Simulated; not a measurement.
# Charge state −1 of Ge_Sr in SrO (Fm-3m)

One charge state (−1) of a substitutional impurity in SrO (Fm-3m), run in a cell of 54 host atoms with 1 Sr taken out and 1 Ge put in.

Main program and level: unnamed code; plane-wave PAW DFT, r2SCAN; relaxation and single points of a defect supercell at fixed charge in a uniform background.

### 1. The starting structure

The cell holds 54 atoms: 26 Sr, 27 O and 1 Ge. Its edges and angles: a = 10.947 Å, b = 10.947 Å, c = 10.947 Å, α = 60.0°, β = 60.0°, γ = 60.0°. It derives from SrO (space group Fm-3m). Nearest the centre at fractional (0.500, 0.500, 0.500): Ge27 at 0.00 Å, O30 at 2.58 Å, O34 at 2.58 Å, O46 at 2.58 Å, O36 at 2.58 Å, O52 at 2.58 Å, O48 at 2.58 Å, Sr45 at 3.65 Å. The cell carries charge −1.

Screening for the image-charge correction: ε∞ = 3.86, ε0 = 21.43, computed on the host (DFPT, PBEsol, on the r2SCAN cell), and a cell off the functional's own equilibrium shifts the ionic part.

The cell's shortest repeat is 10.9 Å.

The total moment is held at 1 μB.

### 2. Relaxation, r2SCAN

Each atom starts 0.05 Å or so off its site in a random direction: a symmetric start keeps its symmetry, and would miss off-centre moves and Jahn–Teller distortions. Forces are taken at one point at (¼, ¼, ¼). The cell holds 1 electron more than the neutral one, with a uniform background that keeps it neutral on the whole. The electron count is odd, so at least one spin is unpaired; this run locks the moment at 1 μB.

Input file qm1_M1.relax/input.yaml:

```yaml
crystal:
  lattice:
    - [0.0, 7.74040792, 7.74040792]
    - [7.74040792, 0.0, 7.74040792]
    - [7.74040792, 7.74040792, 0.0]
  atoms:
    - { symbol: Sr, position: [0.16666667, 0.16666667, 0.16666667] }
    - { symbol: O, position: [0.0, 0.0, 0.0] }
    - { symbol: Sr, position: [0.16666667, 0.16666667, 0.5] }
    - { symbol: O, position: [0.0, 0.0, 0.33333333] }
    - { symbol: Sr, position: [0.16666667, 0.16666667, 0.83333333] }
    - { symbol: O, position: [0.0, 0.0, 0.66666667] }
    - { symbol: Sr, position: [0.16666667, 0.5, 0.16666667] }
    - { symbol: O, position: [0.0, 0.33333333, 0.0] }
    - { symbol: Sr, position: [0.16666667, 0.5, 0.5] }
    - { symbol: O, position: [0.0, 0.33333333, 0.33333333] }
    - { symbol: Sr, position: [0.16666667, 0.5, 0.83333333] }
    - { symbol: O, position: [0.0, 0.33333333, 0.66666667] }
    - { symbol: Sr, position: [0.16666667, 0.83333333, 0.16666667] }
    - { symbol: O, position: [0.0, 0.66666667, 0.0] }
    - { symbol: Sr, position: [0.16666667, 0.83333333, 0.5] }
    - { symbol: O, position: [0.0, 0.66666667, 0.33333333] }
    - { symbol: Sr, position: [0.16666667, 0.83333333, 0.83333333] }
    - { symbol: O, position: [0.0, 0.66666667, 0.66666667] }
    - { symbol: Sr, position: [0.5, 0.16666667, 0.16666667] }
    - { symbol: O, position: [0.33333333, 0.0, 0.0] }
    - { symbol: Sr, position: [0.5, 0.16666667, 0.5] }
    - { symbol: O, position: [0.33333333, 0.0, 0.33333333] }
    - { symbol: Sr, position: [0.5, 0.16666667, 0.83333333] }
    - { symbol: O, position: [0.33333333, 0.0, 0.66666667] }
    - { symbol: Sr, position: [0.5, 0.5, 0.16666667] }
    - { symbol: O, position: [0.33333333, 0.33333333, 0.0] }
    - { symbol: Ge, position: [0.5, 0.5, 0.5] }
    - { symbol: O, position: [0.33333333, 0.33333333, 0.33333333] }
    - { symbol: Sr, position: [0.5, 0.5, 0.83333333] }
    - { symbol: O, position: [0.33333333, 0.33333333, 0.66666667] }
    - { symbol: Sr, position: [0.5, 0.83333333, 0.16666667] }
    - { symbol: O, position: [0.33333333, 0.66666667, 0.0] }
    - { symbol: Sr, position: [0.5, 0.83333333, 0.5] }
    - { symbol: O, position: [0.33333333, 0.66666667, 0.33333333] }
    - { symbol: Sr, position: [0.5, 0.83333333, 0.83333333] }
    - { symbol: O, position: [0.33333333, 0.66666667, 0.66666667] }
    - { symbol: Sr, position: [0.83333333, 0.16666667, 0.16666667] }
    - { symbol: O, position: [0.66666667, 0.0, 0.0] }
    - { symbol: Sr, position: [0.83333333, 0.16666667, 0.5] }
    - { symbol: O, position: [0.66666667, 0.0, 0.33333333] }
    - { symbol: Sr, position: [0.83333333, 0.16666667, 0.83333333] }
    - { symbol: O, position: [0.66666667, 0.0, 0.66666667] }
    - { symbol: Sr, position: [0.83333333, 0.5, 0.16666667] }
    - { symbol: O, position: [0.66666667, 0.33333333, 0.0] }
    - { symbol: Sr, position: [0.83333333, 0.5, 0.5] }
    - { symbol: O, position: [0.66666667, 0.33333333, 0.33333333] }
    - { symbol: Sr, position: [0.83333333, 0.5, 0.83333333] }
    - { symbol: O, position: [0.66666667, 0.33333333, 0.66666667] }
    - { symbol: Sr, position: [0.83333333, 0.83333333, 0.16666667] }
    - { symbol: O, position: [0.66666667, 0.66666667, 0.0] }
    - { symbol: Sr, position: [0.83333333, 0.83333333, 0.5] }
    - { symbol: O, position: [0.66666667, 0.66666667, 0.33333333] }
    - { symbol: Sr, position: [0.83333333, 0.83333333, 0.83333333] }
    - { symbol: O, position: [0.66666667, 0.66666667, 0.66666667] }
  host:
    repeats: [3, 3, 3]
    atoms:
      - { symbol: Sr, position: [0.5, 0.5, 0.5] }
      - { symbol: O, position: [0.0, 0.0, 0.0] }
total_charge: -1
basis:
  ecutwfc: 500
  xc_grid: 2
hamiltonian:
  xc: r2scan
  pseudopotentials: { kind: paw, paw: { folder: soft_1 } }
kpoints:
  mp_grid: { grid: [1, 1, 1], shift: [0.25, 0.25, 0.25] }
magnetization:
  spin_polarized: true
  initial_magnetization: 1
  spin_locking: { lock_magnetization: hard }
scf:
  occupations: { method: fixed }
  max_iter: 80
output:
  forces: true
  charged_corrections:
    epsilon: 3.86
    static_epsilon: 21.43
    defect_position: [0.5, 0.5, 0.5]
relax:
  f_tol: 0.02
  max_steps: 80
  random_displacement: { amplitude: 0.05, seed: 7073 }
checkpoint:
  write: "../qm1_M1.relax.run"
  compress: false
  write_wavefunctions: true
  write_every: 100000
```

Started as:

```
$ dft run input.yaml --threads 8 --pin off --max-ram 15073MiB --backend cpu --events-out ev --progress --plain --runs-dir out
```

Numbers of over 12 decimals in the logs are rounded to 6 here.

Output:

```text
[... repeated set-up lines and file paths are left out, and long positions are rounded to six places ...]
Warning: This run holds its total moment fixed (magnetization.spin_locking.lock_magnetization: hard) and mixes its density by anderson or broyden (scf.mixing.algorithm, typed or taken by auto). [...]
Engine: dft, aarch64-unknown-linux-gnu
Pseudopotentials: kind: paw
Pseudopotential: Sr, paw, valence charge 10, recommended cutoff 500 eV (meta_gga), soft_1/Sr.paw
Pseudopotential: O, paw, valence charge 6, recommended cutoff 500 eV (meta_gga), soft_1/O.paw
Pseudopotential: Ge, paw, valence charge 14, recommended cutoff 500 eV (meta_gga), soft_1/Ge.paw
Functional definition: r2SCAN
  parameter k0 = 0.174
  parameter k1 = 0.065
  parameter a1 = 4.9479
  exchange = r2scan_x(k0 = k0, k1 = k1, a1 = a1)
  correlation = r2scan_c
Crystal: 54 atoms, lattice volume = 927.516 Å³
Basis set: ecut = 500 eV, 23505 PW (Γ), exchange–correlation on 160×160×160 points (8 copies of the dense FFT grid, shifted against one another)
Bands: 273, of which v1, the nominal top of the filled ones, is band 219 counted from 1 (218 counted from 0)
Symmetry: 1 space group operations
k-points: 1
Non-local potential: Sr, projectors of the file, l = 0: 3, l = 1: 2, l = 2: 2
Non-local potential: O, projectors of the file, l = 0: 2, l = 1: 2, l = 2: 1
Non-local potential: Ge, projectors of the file, l = 0: 2, l = 1: 2, l = 2: 3, l = 3: 1
PAW form: soft (Blöchl's): semilocal exchange-correlation on the pseudo side does not see the compensation charge
PAW frozen core: Sr, regenerated for the run's functional (the file was generated under x = pbe(κ = 0.804, μ = 0.219515), c = pbe(β = 0.066725))
PAW frozen core: O, regenerated for the run's functional (the file was generated under x = pbe(κ = 0.804, μ = 0.219515), c = pbe(β = 0.066725))
PAW frozen core: Ge, regenerated for the run's functional (the file was generated under x = pbe(κ = 0.804, μ = 0.219515), c = pbe(β = 0.066725))
PAW one-centre angular grid: Sr, 302 points (default); XC on 160 Gauss nodes
PAW one-centre angular grid: O, 302 points (default); XC on 160 Gauss nodes
PAW one-centre angular grid: Ge, 590 points (default); XC on 160 Gauss nodes
Initial density: superposition of atomic densities (chi_scale 0.1, normalization cell, long waves kept (reshape's long-wave potential 0.30 eV rms))
Starting moments: Σ|m| = 1 μB on 54 of 54 sites
Initial wavefunctions: pseudopotential atomic-orbital guess
Functional: x = r2scan, c = r2scan; τ floored in thin density (d = 2e-4 eV/Å³)
SCF iter   1: F=—  HF=-112168.663984 eV  |F-HF|=—  |Δ(HF+E_count)|=         —  Δρ=4.00e-2 (↑4.00e-2 ↓3.93e-2)  dr2=6.66e1  dr2_τ=5.19e-1  dr2_m=9.50e-3  M=1.000 μB ∫|m|=1.015 μB  β_m=1.20  ethr=3.10e-3  ⟨swp⟩=12.0  Hψ=3142  notcnv=2  defer=108
preconditioner: auto → Resta (q_TF=auto, 2.407 Å⁻¹)  ε∞=3.2  [insulator: Δε(μ)=0.000 eV  Ē_g=16.119 eV  n_scr=228 (ndim 8)  ℏωp=23.9 eV  f_vac=0.000  ε∞_Penn≈3.2]
spin=Collinear: Resta preconditioning applied to the charge; magnetization (m = ρ↑ − ρ↓) channel mixes plain (no charge-response kernel on spin).
SCF iter   2: F=—  HF=-112161.761053 eV  |F-HF|=—  |Δ(HF+E_count)|=    6.90e0  Δρ=1.62e-2 (↑1.62e-2 ↓1.61e-2)  dr2=1.52e1  dr2_τ=2.09e-1  dr2_m=1.06e-3  M=1.000 μB ∫|m|=1.095 μB  β_m=1.20  ethr=3.10e-3  ⟨swp⟩=4.5  Hψ=1177  notcnv=0  defer=104  κ⁻¹=1.0e0(r=1)
SCF iter   3: F=—  HF=-112160.815525 eV  |F-HF|=—  |Δ(HF+E_count)|=   9.46e-1  Δρ=1.01e-2 (↑1.01e-2 ↓1.01e-2)  dr2=6.19e0  dr2_τ=3.92e-2  dr2_m=1.83e-4  M=1.000 μB ∫|m|=1.136 μB  β_m=1.20  ethr=3.10e-3  ⟨swp⟩=3.0  Hψ=603  notcnv=0  defer=104  κ⁻¹=5.0e-2(r=2)
SCF iter   4: F=—  HF=-112161.323313 eV  |F-HF|=—  |Δ(HF+E_count)|=   5.08e-1  Δρ=4.01e-3 (↑3.98e-3 ↓4.01e-3)  dr2=6.78e-1  dr2_τ=6.13e-3  dr2_m=1.22e-3  M=1.000 μB ∫|m|=1.164 μB  β_m=1.20  ethr=1.42e-3  ⟨swp⟩=6.0  Hψ=834  notcnv=0  defer=104  κ⁻¹=9.2e-3(r=3)
SCF iter   5: F=—  HF=-112161.471380 eV  |F-HF|=—  |Δ(HF+E_count)|=   1.48e-1  Δρ=4.10e-3 (↑4.10e-3 ↓2.47e-3)  dr2=8.37e-1  dr2_τ=4.01e-3  dr2_m=2.19e-2  M=1.000 μB ∫|m|=1.144 μB  β_m=1.20  ethr=1.55e-4  ⟨swp⟩=6.0  Hψ=774  notcnv=0  defer=105  κ⁻¹=4.1e-3(r=4)
SCF iter   6: F=—  HF=-112161.471711 eV  |F-HF|=—  |Δ(HF+E_count)|=   3.31e-4  Δρ=3.97e-3 (↑3.97e-3 ↓2.45e-3)  dr2=7.99e-1  dr2_τ=3.74e-3  dr2_m=1.84e-2  M=1.000 μB ∫|m|=1.136 μB  β_m=1.20  ethr=1.55e-4  ⟨swp⟩=2.0  Hψ=456  notcnv=0  defer=104  κ⁻¹=1.5e-5(r=5)
SCF iter   7: F=—  HF=-112161.416343 eV  |F-HF|=—  |Δ(HF+E_count)|=   5.54e-2  Δρ=2.51e-3 (↑2.51e-3 ↓1.99e-3)  dr2=1.55e-1  dr2_τ=3.38e-3  dr2_m=1.08e-2  M=1.000 μB ∫|m|=1.131 μB  β_m=1.20  ethr=1.55e-4  ⟨swp⟩=5.5  Hψ=1183  notcnv=0  defer=104  κ⁻¹=1.0e-5(r=6)
SCF iter   8: F=—  HF=-112161.486027 eV  |F-HF|=—  |Δ(HF+E_count)|=   6.97e-2  Δρ=2.69e-3 (↑2.69e-3 ↓9.11e-4)  dr2=2.75e-1  dr2_τ=1.17e-3  dr2_m=1.40e-2  M=1.000 μB ∫|m|=1.146 μB  β_m=1.20  ethr=3.55e-5  ⟨swp⟩=5.5  Hψ=1209  notcnv=0  defer=104  κ⁻¹=9.9e-6(r=7)
SCF iter   9: F=—  HF=-112161.481493 eV  |F-HF|=—  |Δ(HF+E_count)|=   4.53e-3  Δρ=1.53e-3 (↑1.53e-3 ↓5.33e-4)  dr2=9.22e-2  dr2_τ=3.94e-4  dr2_m=4.43e-3  M=1.000 μB ∫|m|=1.128 μB  β_m=1.20  ethr=3.55e-5  ⟨swp⟩=4.0  Hψ=737  notcnv=0  defer=105  κ⁻¹=9.7e-6(r=8)
SCF iter  10: F=—  HF=-112161.480164 eV  |F-HF|=—  |Δ(HF+E_count)|=   1.33e-3  Δρ=2.76e-4 (↑2.76e-4 ↓2.60e-4)  dr2=2.01e-3  dr2_τ=4.69e-5  dr2_m=9.65e-5  M=1.000 μB ∫|m|=1.126 μB  β_m=1.20  ethr=2.11e-5  ⟨swp⟩=4.5  Hψ=819  notcnv=0  defer=107  κ⁻¹=4.8e-5(r=8)
SCF iter  11: F=—  HF=-112161.483565 eV  |F-HF|=—  |Δ(HF+E_count)|=   3.40e-3  Δρ=1.79e-4 (↑1.79e-4 ↓1.22e-4)  dr2=1.04e-3  dr2_τ=7.82e-6  dr2_m=4.06e-5  M=1.000 μB ∫|m|=1.125 μB  β_m=1.20  ethr=4.61e-7  ⟨swp⟩=4.5  Hψ=953  notcnv=0  defer=105  κ⁻¹=4.4e-5(r=8)
SCF iter  12: F=—  HF=-112161.483710 eV  |F-HF|=—  |Δ(HF+E_count)|=   1.45e-4  Δρ=1.58e-4 (↑1.58e-4 ↓8.85e-5)  dr2=9.48e-4  dr2_τ=4.55e-6  dr2_m=3.06e-5  M=1.000 μB ∫|m|=1.125 μB  β_m=1.20  ethr=2.38e-7  ⟨swp⟩=2.0  Hψ=619  notcnv=0  defer=105  κ⁻¹=3.2e-5(r=8)
SCF iter  13: F=—  HF=-112161.483744 eV  |F-HF|=—  |Δ(HF+E_count)|=   3.42e-5  Δρ=6.37e-5 (↑6.37e-5 ↓4.48e-5)  dr2=1.56e-4  dr2_τ=1.26e-6  dr2_m=5.35e-6  M=1.000 μB ∫|m|=1.125 μB  β_m=1.20  ethr=2.17e-7  ⟨swp⟩=2.5  Hψ=727  notcnv=0  defer=105  κ⁻¹=1.9e-5(r=8)
SCF iter  14: F=—  HF=-112161.483755 eV  |F-HF|=—  |Δ(HF+E_count)|=   1.10e-5  Δρ=3.40e-5 (↑3.40e-5 ↓2.68e-5)  dr2=5.02e-5  dr2_τ=3.52e-7  dr2_m=1.71e-6  M=1.000 μB ∫|m|=1.125 μB  β_m=1.20  ethr=3.58e-8  ⟨swp⟩=3.0  Hψ=621  notcnv=0  defer=105  κ⁻¹=1.1e-5(r=8)
[...]
relax step  11: F+E_penalty+E_count = -112163.08667029 eV  Δ(F+E_penalty+E_count) = -5.715e-2 eV  max|allowed force component| = 1.338e-1 eV/Å  Δτ_max = 0.0974 Å  (13 SCF iters, accepted)
relax step  12: F+E_penalty+E_count = -112163.10372263 eV  Δ(F+E_penalty+E_count) = -1.705e-2 eV  max|allowed force component| = 1.476e-1 eV/Å  Δτ_max = 0.1000 Å  (9 SCF iters, dr2 threshold 4.62e-6 eV, accepted)
relax step  13: F+E_penalty+E_count = -112163.10730185 eV  Δ(F+E_penalty+E_count) = -3.579e-3 eV  max|allowed force component| = 7.993e-2 eV/Å  Δτ_max = 0.0464 Å  (7 SCF iters, dr2 threshold 5.62e-6 eV, accepted)
relax step  14: F+E_penalty+E_count = -112163.11031789 eV  Δ(F+E_penalty+E_count) = -3.016e-3 eV  max|allowed force component| = 1.110e-2 eV/Å  Δτ_max = 0.0153 Å  (8 SCF iters, dr2 threshold 1.87e-6 eV, accepted)
iter 1 solved again at ethr=2.30e-11 eV; its pass at ethr=3.10e-3 eV (dr2=1.00e-7 eV) is discarded
SCF iter   1: F=—  HF=-112163.110318 eV  |F-HF|=—  |Δ(HF+E_count)|=         —  Δρ=2.31e-6 (↑2.31e-6 ↓2.29e-6)  dr2=1.00e-7  dr2_τ=2.42e-9  dr2_m=5.26e-10  M=1.000 μB ∫|m|=1.144 μB  β_m=1.20  ethr=2.30e-11  ⟨swp⟩=1.0  Hψ=1332  notcnv=0  defer=104
SCF iter   2: F=-112163.110318 eV  HF=-112163.110318 eV  |F-HF|=2.65e-8  |Δ(HF+E_count)|=   2.48e-8  Δρ=1.67e-6 (↑1.66e-6 ↓1.67e-6)  dr2=5.43e-8  dr2_τ=1.33e-9  dr2_m=4.60e-11  M=1.000 μB ∫|m|=1.144 μB  ethr=2.29e-11  ⟨swp⟩=2.0  Hψ=1363  notcnv=0
SCF 15 converged in 2 iterations: F = -112163.110318 eV  dr2 = 5.43e-8
relax step  15: F+E_penalty+E_count = -112163.11031790 eV  Δ(F+E_penalty+E_count) = -1.235e-8 eV  max|allowed force component| = 1.109e-2 eV/Å  Δτ_max = 0.0000 Å  (2 SCF iters, accepted)
NSCF: frozen V_eff on 1 k-points
the band table was solved once a step of the walk had ended and its energy, with any forces and stress, was formed, with the checks that follow a solve (2874 applications of the Hamiltonian). They found nothing against the state; [...]
iter 1 solved again at ethr=1.24e-11 eV; its pass at ethr=3.10e-3 eV (dr2=5.42e-8 eV) is discarded
SCF iter   1: F=—  HF=-112163.110318 eV  |F-HF|=—  |Δ(HF+E_count)|=         —  Δρ=1.66e-6 (↑1.65e-6 ↓1.66e-6)  dr2=5.41e-8  dr2_τ=1.33e-9  dr2_m=4.59e-11  M=1.000 μB ∫|m|=1.144 μB  β_m=1.20  ethr=1.24e-11  ⟨swp⟩=1.0  Hψ=1516  notcnv=0
SCF iter   2: F=-112163.110318 eV  HF=-112163.110318 eV  |F-HF|=1.76e-8  |Δ(HF+E_count)|=   1.48e-8  Δρ=1.21e-6 (↑1.21e-6 ↓1.21e-6)  dr2=3.00e-8  dr2_τ=7.18e-10  dr2_m=4.10e-12  M=1.000 μB ∫|m|=1.144 μB  ethr=1.24e-11  ⟨swp⟩=3.0  Hψ=1156  notcnv=0
SCF 16 converged in 2 iterations: F = -112163.110318 eV  dr2 = 3.00e-8
NSCF: frozen V_eff on 1 k-points
the band table was solved once a step of the walk had ended and its energy, with any forces and stress, was formed, with the checks that follow a solve (1944 applications of the Hamiltonian). They found nothing against the state; [...]
SCF converged after 2 iterations
Stability not checked: this state was not tested for a lower state beside it, because the mixer in use, unlike msr1, does not test its closes by its own steps (another_mixer; see scf.mixing.algorithm and scf.lower_state_search)
Magnetization: 1.0000 μB (219.0000 up, 218.0000 down)
Absolute magnetization: 1.1501 μB (∫|ρ↑−ρ↓|, with the PAW one-centre terms)
Spin contamination: 0.0082 ħ² per cell (⟨S²⟩ above its minimum at these occupations)
Per-site moments (μB) at R_I (Å): [(0.000248558, 1.062039), (0.00075357, 1.025070), (0.000268411, 1.061244), [... 51 left out ...]
Free energy (F): -112163.110318 eV
Harris-Foulkes:  -112163.110318 eV  (|F-HF|=1.76e-8)
Internal energy: -112163.110318 eV  (E = F + TS)
E sigma→0 (E₀):  -112163.110318 eV
Fermi energy:    10.351405 (↑ 10.351405, ↓ 8.244104) eV
--- Per-component energies (eV) ---
  E_band       = -2030.914842
  E_kinetic    = 10824.479685
  E_local      = -25887.522229  (includes V_loc(G=0)·N_el)
  E_nonlocal   = 7659.986327
  E_hartree    = 7467.051334
  E_xc         = -6337.444656
  E_vxc        = -7356.851985  (∫ρ·V_xc dr)
  E_paw        = -76969.786852  (= ΣΔE_a)
  E_vpaw       = -2627.474752  (= ΣTr[D̂ρ^β])
  E_aug_tail   = 0.007260  (compensation charges beyond the density's cutoff)
  E_vtau       = 422.357564  (kinetic-family band-sum trace: ∫τ·v_τ [+ j·A + Jᵃ·Aᵃ] dr)
  E_ewald      = -28914.136076
  E_core_change = -5.745112  (= ΣΔE_core)
  E_smearing   = -0.000000  (= −TS)
  E_closure    = 0.000000  (closes the sum)
  E_deformation_potential = -18.344505  (in the stress; not in F)
  Σ components = -112163.110318   (vs F -112163.110318, Δ=0.00e0)
--- Forces (eV/Å), atoms counted from 1 ---
  atom   1  Sr     0.00014459     0.00194345    -0.00441468
  atom   2  O     -0.00018762     0.00001658     0.00312747
  [... 6 atoms left out ...]
  atom   9  Sr    -0.00308529    -0.00038539     0.00256179
  [... 1 atom left out ...]
  atom  11  Sr    -0.00147071    -0.00220019     0.00199804
  [... 3 atoms left out ...]
  atom  15  Sr     0.00274640    -0.00519163     0.00102165
  [... 11 atoms left out ...]
  atom  27  Ge     0.00929707    -0.00608353     0.00868520
  [... 2 atoms left out ...]
  atom  30  O      0.00156754     0.00116189    -0.00725754
  [... 3 atoms left out ...]
  atom  34  O     -0.00068930    -0.00508545     0.00431272
  [... 1 atom left out ...]
  atom  36  O     -0.00280338     0.00356796    -0.00579862
  [... 9 atoms left out ...]
  atom  46  O     -0.00329722     0.00645754    -0.00164598
  [... 1 atom left out ...]
  atom  48  O      0.00389664     0.01113772     0.00225022
  [... 3 atoms left out ...]
  atom  52  O     -0.00435562     0.00132019    -0.00545634
  [... 2 atoms left out ...]
  max |Σ_I F_I| component: 4.17e-3 eV/Å
--- Charged-cell corrections in eV (Makov–Payne, q = -1.000 e, ε = 21.430) ---
  F (periodic)     = -112163.110318  (uncorrected; the corrections below are reported, never added to it)
  E_corr1          = +0.099502  (monopole, q²α_M/2εL)
  F Makov-Payne    = -112163.010816  (F + E_corr1; no measured alignment; for a localised charge, not one spread in a band: unchecked)
  no potential alignment in this run, which stands beside a crystal: run the host's input off dft write-host-input, and read the two finished runs by dft place-levels (neither reads a slab, a wire or a sheet, whose cell leaves a vacuum)
--- Band table (eV) ---
  k-point 0 ↑: bands = ["-26.0917", "-26.0640", "-26.0364", "-26.0037", [... 265 left out ...] "15.4740", "15.4856", "15.5320", "15.7550"]
  k-point 0 ↓: bands = ["-26.0911", "-26.0636", "-26.0344", "-26.0014", [... 265 left out ...] "15.4899", "15.4966", "15.5646", "15.7624"]
--- Relaxed structure (15 steps of the walk, 13 accepted, 0 SCFs on fresh bases) ---
  F+E_penalty+E_count = -112163.11031790 eV   max|allowed force component| = 1.109e-2 eV/Å
  atoms:
    - { symbol: Sr, position: [0.166583, 0.165777, 0.166476] }
    - { symbol: O, position: [8.530326270570453e-5, 0.010201, -3.7867246533811183e-6] }
    [... 6 atoms left out ...]
    - { symbol: Sr, position: [0.171105, 0.505875, 0.490785] }
    [... 1 atom left out ...]
    - { symbol: Sr, position: [0.171183, 0.504659, 0.828703] }
    [... 3 atoms left out ...]
    - { symbol: Sr, position: [0.172162, 0.828007, 0.498539] }
    [... 11 atoms left out ...]
    - { symbol: Ge, position: [0.498380, 0.439216, 0.498073] }
    [... 2 atoms left out ...]
    - { symbol: O, position: [0.350185, 0.326716, 0.651326] }
    [... 3 atoms left out ...]
    - { symbol: O, position: [0.309959, 0.700070, 0.309998] }
    [... 1 atom left out ...]
    - { symbol: O, position: [0.317531, 0.679542, 0.682062] }
    [... 9 atoms left out ...]
    - { symbol: O, position: [0.651473, 0.326761, 0.349830] }
    [... 1 atom left out ...]
    - { symbol: O, position: [0.689693, 0.317786, 0.689644] }
    [... 3 atoms left out ...]
    - { symbol: O, position: [0.682187, 0.679511, 0.317422] }
    [... 2 atoms left out ...]
```

Run time: 5.4 min. Hardware: 8 threads of Arm Neoverse V2, shared host; peak memory 4 GiB; 42 min of CPU time.

[end of part 1 of 2]

[Logs are printed without paths, hosts, clocks, repeated set-up lines and the standing remarks that a program may print on its own settings, such as how far it seeks lower states.]

[Hosts, paths, dates, database ids (printed as entryN), source tags and the programs' standing remarks are cut or masked in the printed files.]

[A defect's name tells the site on which it was built; relaxed atoms can leave that site.]

[For some hosts the program warned that the k-mesh of the response run may be too coarse for force constants and the static dielectric constant; such warnings are not shown here.]
